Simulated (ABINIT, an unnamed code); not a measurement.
# NaHO (Cmcm): bands and cutoff in G0W0 with ABINIT, part 2 of 2

What does each rung of G0W0 on NaHO (Cmcm) buy?

ABINIT 10.8.3; LDA and many-body steps on it, plane waves. Known limits of the many-body steps: not at the basis limit; coarse k mesh.

So far. Step 3 (Screening, 4×4×4 mesh, 38 bands, screening to 76.2 eV): Local fields lower ε∞ by 5 %. On a Γ-centred mesh this coarse the value itself is usually too large, while a short band sum pulls it down. Step 4 (38 bands, 76.2 eV): The gap on the mesh goes from 2.90 eV to 5.94 eV, a correction of +3.04 eV.

## Step 6: 90 bands, 141.5 eV

This step: G0W0 on LDA, plane waves, norm-conserving pseudopotentials.

run.abi

```
acell 3*1.0 Angstrom
rprim 
  1.684293693600 -5.451258420600 0.000000000000
  1.684293693600 5.451258420600 0.000000000000
  0.000000000000 0.000000000000 3.353144600000
ntypat 3
znucl 11 1 8
natom 6
typat 1 1 2 2 3 3
xred 
  0.339311000000 0.660689000000 0.250000000000
  0.660689000000 0.339311000000 0.750000000000
  0.041956340000 0.958043660000 0.250000000000
  0.958043660000 0.041956340000 0.750000000000
  0.869525650000 0.130474350000 0.750000000000
  0.130474350000 0.869525650000 0.250000000000
pp_dirpath "pseudos"
pseudos "Na.upf, H.upf, O.upf"
ecut 38
ngkpt 4 4 4
nshiftk 1
shiftk 0 0 0
kptopt 1
chksymbreak 0
istwfk *1
occopt 1
irdwfk 1
optdriver 4
nband 90
gwcalctyp 0
ecutsigx 38
symsigma 1
nkptgw 1
kptgw 
  0.0000000000 0.0000000000 0.0000000000
bdgw 
  15 18
ecuteps 5.2
irdscr 1
ppmodel 1
indata_prefix "in"
outdata_prefix "out"
tmpdata_prefix "tmp"
fftgw 31
```

Launch:

```
> OMP_NUM_THREADS=1 mpirun -n 8 abinit run.abi > log
```

The log of the run:

```text
.Version 10.8.3 of ABINIT. v10.8.2 released Aug 2026.

 Symmetries : space group Cm c m (# 63); Bravais oC (1-face-center ortho.)
[... echo of the input left out ...]
== DATASET  1 ==================================================================
-   mpi_nproc: 8, omp_nthreads: 1 (-1 if OMP is not activated)

--- !DatasetInfo
iteration_state: {dtset: 1, }
dimensions: {natom: 6, nkpt: 21, mband: 90, nsppol: 1, nspinor: 1, nspden: 1, mpw: 4672, }
cutoff_energies: {ecut:  38.0, pawecutdg:  -1.0, }
electrons: {nelect:   3.20000000E+01, charge:   0.00000000E+00, occopt:   1.00000000E+00, tsmear:   1.00000000E-02, }

 SIGMA: Calculation of the GW corrections

 Based on a program developped by R.W. Godby, V. Olevano, G. Onida, and L. Reining.
 Incorporated in ABINIT by V. Olevano, G.-M. Rignanese, and M. Torrent.
.Using double precision arithmetic ; gwpc =  8

[... cell and pseudopotentials left out ...]
--------------------------------------------------------------------------------

 ==== K-mesh for the wavefunctions ====
 Number of points in the irreducible wedge :    21
[... list of points left out ...]
 Together with  8 symmetry operations and time-reversal symmetry
 yields    64 points in the full Brillouin Zone.

 ==== Q-mesh for screening function ====
 Number of points in the irreducible wedge :    21
[... list of points left out ...]
 Together with  8 symmetry operations and time-reversal symmetry
 yields    64 points in the full Brillouin Zone.

 vcoul_init : cutoff-mode = AUXILIARY_FUNCTION
 q-points for optical limit:   1
     1)      0.000010    0.000020    0.000030
 setmesh: FFT mesh size selected  =    36x   36x   36
          total number of points  =        46656

 Number of electrons calculated from density =   32.0000; Expected =   32.0000
[...]
number of k-points in IBZ                          21
 number of q-points in IBZ                          21
 number of symmetry operations                       8
 number of k-points in BZ                           64
 number of q-points in BZ                           64
 number of frequencies for dSigma/dE                 9
 frequency step for dSigma/dE [eV]                0.25
 number of omega for Sigma on real axis              0
 max omega for Sigma on real axis  [eV]           0.00
 zcut for avoiding poles [eV]                     0.10

 EPSILON^-1 parameters (SCR file):
 dimension of the eps^-1 matrix on file            243
 dimension of the eps^-1 matrix used               243
 number of plane-waves for wavefunctions          4649
 number of bands                                    90
 number of q-points in IBZ                          21
 number of frequencies                               2
 number of real frequencies                          1
 number of imag frequencies                          1

 matrix elements of self-energy operator (all in [eV])

 Perturbative Calculation

--- !SelfEnergy_ee
iteration_state: {dtset: 1, }
kpoint     : [   0.000,    0.000,    0.000, ]
spin       : 1
KS_gap     :    2.901
QP_gap     :    5.848
Delta_QP_KS:    2.947
data: !SigmaeeData |
     Band     E0 <VxcDFT>   SigX SigC(E0)      Z dSigC/dE  Sig(E)    E-E0       E
       15  -0.572 -18.965 -25.232   4.320   0.789  -0.267 -20.502  -1.537  -2.109
       16  -0.368 -19.236 -25.341   4.272   0.789  -0.267 -20.683  -1.447  -1.815
       17   2.532 -10.210  -5.699  -2.775   0.864  -0.157  -8.710   1.500   4.032
       18   8.191  -9.728  -4.407  -3.199   0.868  -0.152  -7.885   1.842  10.034

== END DATASET(S) ==============================================================
================================================================================

 -outvars: echo values of variables after computation  --------
           etotal      0.0000000000E+00
            nband          90
             nkpt          21
          spgroup          63
 [... the other variables as echoed above ...]

 Calculation completed.
```

This step gave:

```
G0W0 gap on the points computed              : 5.847 eV
starting gap on the mesh                     : 2.901 eV
k of the valence top                         : 0, 0, 0
k of the conduction bottom                   : 0, 0, 0
Z at the valence top                         : 0.789
Z at the conduction bottom                   : 0.864
least direct G0W0 gap on the computed points : 5.847 eV
```

Against G0W0 in ABINIT (4×4×4 mesh, 38 bands, screening to 76.2 eV, Godby-Needs plasmon pole), the gap moves by −0.095 eV.

## Step 7: Screening, 4×4×4 mesh, 199 bands, screening to 217.7 eV

This step: RPA screening on LDA, plane waves, norm-conserving pseudopotentials.

run.abi, as its differences from that of step 6:

```diff
@@ -27,15 +27,8 @@
 irdwfk 1
-optdriver 4
-nband 90
-gwcalctyp 0
-ecutsigx 38
-symsigma 1
-nkptgw 1
-kptgw 
-  0.0000000000 0.0000000000 0.0000000000
-bdgw 
-  15 18
-ecuteps 5.2
-irdscr 1
-ppmodel 1
+optdriver 3
+nband 199
+ecuteps 8
+inclvkb 2
+awtr 1
+symchi 1
 indata_prefix "in"
```

The log of the run:

```text
.Version 10.8.3 of ABINIT. v10.8.2 released Aug 2026.

 Symmetries : space group Cm c m (# 63); Bravais oC (1-face-center ortho.)
[... echo of the input left out ...]
== DATASET  1 ==================================================================
-   mpi_nproc: 8, omp_nthreads: 1 (-1 if OMP is not activated)

--- !DatasetInfo
iteration_state: {dtset: 1, }
dimensions: {natom: 6, nkpt: 21, mband: 199, nsppol: 1, nspinor: 1, nspden: 1, mpw: 4672, }
cutoff_energies: {ecut:  38.0, pawecutdg:  -1.0, }
[...]
--------------------------------------------------------------------------------
[... chi0 elements left out ...]
 For q-point:  0.000010 0.000020 0.000030
  dielectric constant =   2.4548
  dielectric constant without local fields =   2.6339

  Average fulfillment of the sum rule on Im[epsilon] for q-point    1 :     69.59  [%]
[... wings left out ...]
  q-point number  2        q = ( 0.250000, 0.000000, 0.000000) [r.l.u.]
--------------------------------------------------------------------------------
[... chi0 elements left out ...]
  Average fulfillment of the sum rule on Im[epsilon] for q-point    2 :     76.01  [%]

 [... 19 further q-points ...]
```

Numbers from this step:

```
ε∞ with local fields, on this mesh, along the program's q direction : 2.455
the same without local fields                                       : 2.634
plasma frequency                                                    : 26.77 eV
plane waves in the screening matrix                                 : 425
```

## Step 8: 199 bands, 217.7 eV

This step: G0W0 on LDA, plane waves, norm-conserving pseudopotentials.

run.abi, as its differences from that of step 7:

```diff
@@ -27,8 +27,15 @@
 irdwfk 1
-optdriver 3
+optdriver 4
 nband 199
+gwcalctyp 0
+ecutsigx 38
+symsigma 1
+nkptgw 1
+kptgw 
+  0.0000000000 0.0000000000 0.0000000000
+bdgw 
+  15 18
 ecuteps 8
-inclvkb 2
-awtr 1
-symchi 1
+irdscr 1
+ppmodel 1
 indata_prefix "in"
```

The log of the run:

```text
.Version 10.8.3 of ABINIT. v10.8.2 released Aug 2026.

 Symmetries : space group Cm c m (# 63); Bravais oC (1-face-center ortho.)
[... echo of the input left out ...]
== DATASET  1 ==================================================================
-   mpi_nproc: 8, omp_nthreads: 1 (-1 if OMP is not activated)

--- !DatasetInfo
iteration_state: {dtset: 1, }
dimensions: {natom: 6, nkpt: 21, mband: 199, nsppol: 1, nspinor: 1, nspden: 1, mpw: 4672, }
cutoff_energies: {ecut:  38.0, pawecutdg:  -1.0, }
[...]
16  -0.368 -19.236 -25.341   3.942   0.786  -0.272 -20.936  -1.700  -2.069
       17   2.532 -10.210  -5.699  -2.904   0.863  -0.159  -8.823   1.387   3.919
       18   8.191  -9.728  -4.407  -3.386   0.867  -0.154  -8.050   1.678   9.869

== END DATASET(S) ==============================================================
================================================================================

 -outvars: echo values of variables after computation  --------
           etotal      0.0000000000E+00
            nband         199
             nkpt          21
          spgroup          63
 [... the other variables as echoed above ...]

 Calculation completed.
```

This step gave:

```
G0W0 gap on the points computed              : 5.988 eV
starting gap on the mesh                     : 2.901 eV
k of the valence top                         : 0, 0, 0
k of the conduction bottom                   : 0, 0, 0
least direct G0W0 gap on the computed points : 5.988 eV
```

Against G0W0 in ABINIT (4×4×4 mesh, 90 bands, screening to 141.5 eV, Godby-Needs plasmon pole), the gap moves by +0.141 eV.

## Step 9: The runs together

| run | mesh | bands | screening cutoff (eV) | DFT gap (eV) | gap on the mesh (eV) | direct (eV) | ε∞ used |
| --- | --- | --- | --- | --- | --- | --- | --- |
| 38 bands, 76.2 eV | 4×4×4 | 38 | 76.2 | 2.901 | 5.942 | 5.942 | 2.42 |
| 90 bands, 141.5 eV | 4×4×4 | 90 | 141.5 | 2.901 | 5.847 | 5.847 | 2.45 |
| 199 bands, 217.7 eV | 4×4×4 | 199 | 217.7 | 2.901 | 5.988 | 5.988 | 2.45 |

## Step 10: Summary of results

```json
{"38 bands, 76.2 eV": "5.942 eV", "90 bands, 141.5 eV": "5.847 eV", "199 bands, 217.7 eV": "5.988 eV", "known limits": "not at the basis limit; coarse k mesh"}
```

**Reading.** From the first rung to the last the gap moves by +0.05 eV. The gap turns back along the series, so no limit is drawn from it. In the G0W0 runs levels were corrected at 1 k point alone, so a gap called «on the mesh» is the least over those, and an edge elsewhere would be missed. The 4×4×4 mesh is coarse for this cell, which bears on the long-range parts of exchange and screening.

[Paths, hosts, dates, memory and timing lines, banners, echoed tables and standing remarks are left out of the program output.]

[Logs are printed without paths, hosts, clocks, repeated set-up lines and the standing remarks that a program may print on its own settings, such as how far it seeks lower states.]

[Runs of the session that timed out or met a known fault of the program may be left out.]

[Hosts, paths, dates, database ids (printed as entryN), source tags and the programs' standing remarks are cut or masked in the printed files.]

[G0W0 gaps are taken among the corrected bands and points alone; a level outside them can change the order at an edge.]

[Where the unnamed code stands beside ABINIT at settings called matched, ABINIT's density can come from a denser mesh and the files from another edition; pairs whose starting gaps differed by over 0.03 eV were left out, so agreement reads better than it is.]
